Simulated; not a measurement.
# Si_Ga in GaP (F-43m), charge −1, part 2 of 2

Wanted: the geometry of Si_Ga at charge −1 in GaP (F-43m), and the states that it brings. We take a cell of 54 host atoms with 1 Ga taken out and 1 Si put in.

Plane-wave PAW DFT, r2SCAN and HSE06; relaxation and single points of a defect supercell at fixed charge in a uniform background.

So far: The structure; Relaxing the atoms, r2SCAN.

## (3) Single point

Level of this step: plane-wave PAW DFT, r2SCAN; single point of a supercell at fixed charge in a uniform background; PAW set soft_1.

This run also reports how far each state near the gap is spread.

The input, qm1.semi/input.yaml:

```yaml
crystal:
  checkpoint: "../qm1.relax.run"
  host: checkpoint
total_charge: -1
basis:
  ecutwfc: 500
  xc_grid: 2
hamiltonian:
  xc: r2scan
  pseudopotentials: { kind: paw, paw: { folder: soft_1 } }
kpoints:
  mp_grid: { grid: [2, 2, 2], shift: [0.5, 0.5, 0.5] }
scf:
  occupations: { method: fixed }
  max_iter: 80
output:
  forces: true
  charged_corrections:
    epsilon: 10.68
    static_epsilon: 12.72
    defect_position: [0.666667, 0.333333, 0.666667]
  eigenvalues: true
  eigenstates: { localisation: true }
checkpoint:
  read: "../qm1.relax.run"
  write: "../qm1.semi.run"
  compress: false
  write_wavefunctions: false
  write_every: 100000
```

Started as:

```sh
dft run input.yaml --threads 32 --pin off --max-ram 84787MiB --backend cuda --events-out ev --progress --plain --runs-dir out --max-vram 78GiB
```

Numbers of over 12 decimals in the logs are rounded to 6 here.

Output:

```text
[...]
crystal.checkpoint: the structure is that of <dir>, a `relax` run, at its step 4: its result, under r2scan at a charge of -1 e; 54 atoms read, 0 with a starting moment; crystal.structure_sha256 for this input is
[...]
device memory: the entry about to start is reckoned to put 14.5 GiB on a device that reports 160.0 GiB free (of which the cap on the GPU budget leaves the run 78.0 GiB)
GPU FFT provider: cuFFT
GPU libraries: cuBLAS 13.8.1, cuFFT 12.4.0, cuSOLVER 12.3.2
GPU matrix products: emulated (plane waves: as basis.precision tells), large ones in fixed point in workspaces of 1.00 GiB
Crystal: 54 atoms, lattice volume = 1093.658 Å³
Basis set: ecut = 500 eV, 27725 PW (Γ), exchange–correlation on 180×180×180 points (8 copies of the dense FFT grid, shifted against one another)
Bands: 293, of which v1, the nominal top of the filled ones, is band 239 counted from 1 (238 counted from 0)
Symmetry: 1 space group operations
[...]
k-points: 4 of 8 (time reversal used)
[...]
Stability of the state it starts from, as read at its close in the unpolarized treatment: not read negative (Ritz values of 1 − χ₀K, real part plus size of imaginary part, from 0.95 to 1.1, by its mixing steps under no symmetry)
[...]
GPU buffer pool allocated for 729000 grid points (all kernels)
GPU transforms: local potential and band sums: pruned to the plane-wave sphere, on 90×90×90
[...]
SCF iter   1: F=—  HF=-119701.501846 eV  |Δ(HF+E_count)|=         —  Δρ=7.86e-7  dr2=5.93e-9  dr2_τ=7.49e-11  Hψ=2879
[...]
SCF iter   2: F=-119701.501846 eV  HF=-119701.501846 eV  |Δ(HF+E_count)|=   4.66e-9  Δρ=5.31e-7  dr2=2.67e-9  dr2_τ=2.95e-11  Hψ=2144
SCF 1 converged in 2 iterations: F = -119701.501846 eV  dr2 = 2.67e-9
[...]
SCF converged after 2 iterations
Free energy (F): -119701.501846 eV
[...]
Internal energy: -119701.501846 eV  (E = F + TS)
E sigma→0 (E₀):  -119701.501846 eV
Fermi energy:    8.725568 eV
[...]
--- Forces (eV/Å), atoms counted from 1 ---
  atom   1  Ga     0.00331502     0.00089040    -0.00194066
  atom   2  P      0.00512898    -0.00181980     0.00120968
  [... 4 atoms left out ...]
  [... 48 more lines of this table ...]
  max |Σ_I F_I| component: 4.87e-4 eV/Å
--- Charged-cell corrections in eV (Makov–Payne, q = -1.000 e, ε = 10.680 of the electrons, 12.720 with the ions) ---
[...]
E_corr1          = +0.188986  (monopole, q²α_M/2εL)
  F Makov-Payne    = n/a  (the rows are of the electrons' constant alone; dft place-levels tells what screens the charge)
[...]
--- Band table (eV) ---
[...]
```

Wall time 3.4 s (1 × NVIDIA GB200 with 32 threads of Arm Neoverse V2, shared host); peak memory 2.1 GiB.

From eigenstates.tsv, first k-point; energies on the run's zero. The participation number counts the atoms that a state is spread over, of 54; bands count from 0.

| spin | band | energy (eV) | occupation | participation | largest share on | share |
| --- | --- | --- | --- | --- | --- | --- |
| both | 233 | 5.931 | 2.00 | 44.7 | P50 | 0.03 |
| both | 234 | 6.094 | 2.00 | 43.6 | P16 | 0.04 |
| both | 235 | 6.095 | 2.00 | 43.6 | P2 | 0.04 |
| both | 236 | 6.654 | 2.00 | 41.7 | P50 | 0.03 |
| both | 237 | 6.655 | 2.00 | 41.8 | P8 | 0.03 |
| both | 238 | 8.642 | 2.00 | 22.0 | Si47 | 0.13 |
| both | 239 | 8.833 | 0.00 | 39.3 | Si47 | 0.07 |
| both | 240 | 8.835 | 0.00 | 39.4 | Si47 | 0.07 |
| both | 241 | 8.928 | 0.00 | 52.5 | Si47 | 0.03 |
| both | 242 | 9.062 | 0.00 | 39.5 | Si47 | 0.07 |
| both | 243 | 9.160 | 0.00 | 39.2 | Si47 | 0.05 |

Under r2SCAN at the first k-point of a 2×2×2 shifted mesh, the highest filled state is spread over 22 of 54 atoms, and the lowest empty one, 0.19 eV above it, is spread over 39 of 54 atoms.

## (4) Single point, HSE06

Exact exchange opens the gap and lessens the self-interaction that spreads bound carriers; this run is a single point, since a relaxation would cost many times more. This run also reports how far each state near the gap is spread.

qm1.hybm/input.yaml, as its differences from qm1.semi/input.yaml of step 3:

```diff
@@ -5,6 +5,6 @@
 basis:
-  ecutwfc: 500
+  ecutwfc: 420
   xc_grid: 2
 hamiltonian:
-  xc: r2scan
+  xc: hse06
   pseudopotentials: { kind: paw, paw: { folder: soft_1 } }
@@ -24,4 +24,3 @@
 checkpoint:
-  read: "../qm1.relax.run"
-  write: "../qm1.semi.run"
+  write: "../qm1.hybm.run"
   compress: false
```

Output:

```text
[...]
davidson cushion auto → on  (no smearing: the cushion is to keep the highest requested band from converging to the state above it; pin scf.eigensolver.cushion to override)
[...]
Crystal: 54 atoms, lattice volume = 1093.658 Å³
Basis set: ecut = 420 eV, 21331 PW (Γ), exchange–correlation on 160×160×160 points (8 copies of the dense FFT grid, shifted against one another)
Bands: 293, of which v1, the nominal top of the filled ones, is band 239 counted from 1 (238 counted from 0)
Symmetry: 1 space group operations
[...]
k-points: 4 of 8 (time reversal used)
[...]
SCF iter   1: F=—  HF=-119412.571067 eV  |Δ(HF+E_count)|=         —  Δρ=4.11e-2  dr2=1.77e1  Hψ=3677
[...]
SCF iter   2: F=—  HF=-119411.060053 eV  |Δ(HF+E_count)|=    1.51e0  Δρ=2.35e-2  dr2=5.04e0  Hψ=3618
[...]
SCF 4 converged in 2 iterations: F = -119438.669424 eV  dr2 = 3.46e-8
[...]
hybrid SCF converged: 3 outer / 17 inner (+12 warm-up), last move |dexx| = 2.97e-8 eV, tail = 7.06e-8 eV
Stability not checked: this state was not tested for a lower state beside it, because the functional holds exact exchange (a hybrid, or Hartree-Fock), whose exchange loop this test does not read (fock_operator; see scf.lower_state_search)
Free energy (F): -119438.669424 eV
[...]
Internal energy: -119438.669424 eV  (E = F + TS)
E sigma→0 (E₀):  -119438.669424 eV
Fermi energy:    8.820326 eV
[...]
--- Forces (eV/Å), atoms counted from 1 ---
  atom   1  Ga    -0.00181570    -0.00193732    -0.00721759
  atom   2  P      0.01466426     0.00258363     0.01080223
  [... 4 atoms left out ...]
  [... 48 more lines of this table ...]
  max |Σ_I F_I| component: 6.02e-5 eV/Å
[...]
E_corr1          = +0.188986  (monopole, q²α_M/2εL)
[...]
--- Band table (eV) ---
[...]
```

The job ended after 24 s (1 × NVIDIA GB200 with 32 threads; peak memory 4.1 GiB).

Under HSE06 at a 2×2×2 shifted mesh the largest force component on this structure is 0.05 eV/Å.

Under HSE06 at the first k-point of a 2×2×2 shifted mesh, the highest filled state is spread over 20 of 54 atoms, and the lowest empty one, 0.25 eV above it, is spread over 39 of 54 atoms.

From the caveats of place-levels on the HSE06 run of this state at a 2×2×2 shifted mesh, each cut to its opening words:

- charge −1: how wide its charge is, is not read beside other atoms or cores, and a band state would take no correction
- charge −1: a band-filling correction moves a carrier to the host's band edge, which changes its energy by -0.041 eV

## (5) What came out

* charge: −1
* total moment: none, the run has no spin polarisation
* energy gained in the first finished relaxation of this state as set up: 0.78 eV, from the randomly displaced start
* largest displacement from the ideal sites (r2SCAN): 0.11 Å
* neighbours of Si47 (r2SCAN): P 2.28, P 2.28, P 2.28, P 2.32, Ga 3.78, Ga 3.79, Ga 3.79 Å
* move of Si47 off its site: 0.08 Å
* highest filled state at the first k-point (r2SCAN, 2×2×2 shifted mesh): spread over 22 of 54 atoms
* lowest empty state at the first k-point (r2SCAN, 2×2×2 shifted mesh): 0.19 eV above it, spread over 39 of 54 atoms
* highest filled state at the first k-point (HSE06, 2×2×2 shifted mesh): spread over 20 of 54 atoms
* lowest empty state at the first k-point (HSE06, 2×2×2 shifted mesh): 0.25 eV above it, spread over 39 of 54 atoms

What this shows: At charge −1 the cell relaxes by 0.78 eV from its start (a figure that depends in part on that start) in its first finished relaxation; after the last one (r2SCAN) atoms stand up to 0.11 Å from the ideal sites; at the first k-point (r2SCAN, 2×2×2 shifted mesh) the highest filled state is spread over 22 of 54 atoms and the lowest empty one lies 0.19 eV above it. place-levels (HSE06) holds charge −1 at 0 μB, and puts (0/−1) at 2.36 eV (with band filling) above the valence top, with a gap of 2.29 eV. The energy fell by 0.784 eV from the randomly displaced start; against the sites as typed, P22 ends farthest off, by 0.11 Å, once the mean shift is taken out. Under r2SCAN at a 2×2×2 shifted mesh, the place-levels run that reads this state adds a band-filling term of -0.12 eV, which it does where it finds carriers beyond a band edge of the host. Under HSE06 at a 2×2×2 shifted mesh, the place-levels run that reads this state adds a band-filling term of -0.04 eV, which it does where it finds carriers beyond a band edge of the host. Limits (r2SCAN results): r2SCAN makes the gap too small and tends to spread out bound carriers.

[Logs are printed without paths, hosts, clocks, repeated set-up lines and the standing remarks that a program may print on its own settings, such as how far it seeks lower states.]

[Hosts, paths, dates, database ids (printed as entryN), source tags and the programs' standing remarks are cut or masked in the printed files.]

[A defect's name tells the site on which it was built; relaxed atoms can leave that site.]

[For some hosts the program warned that the k-mesh of the response run may be too coarse for force constants and the static dielectric constant; such warnings are not shown here.]
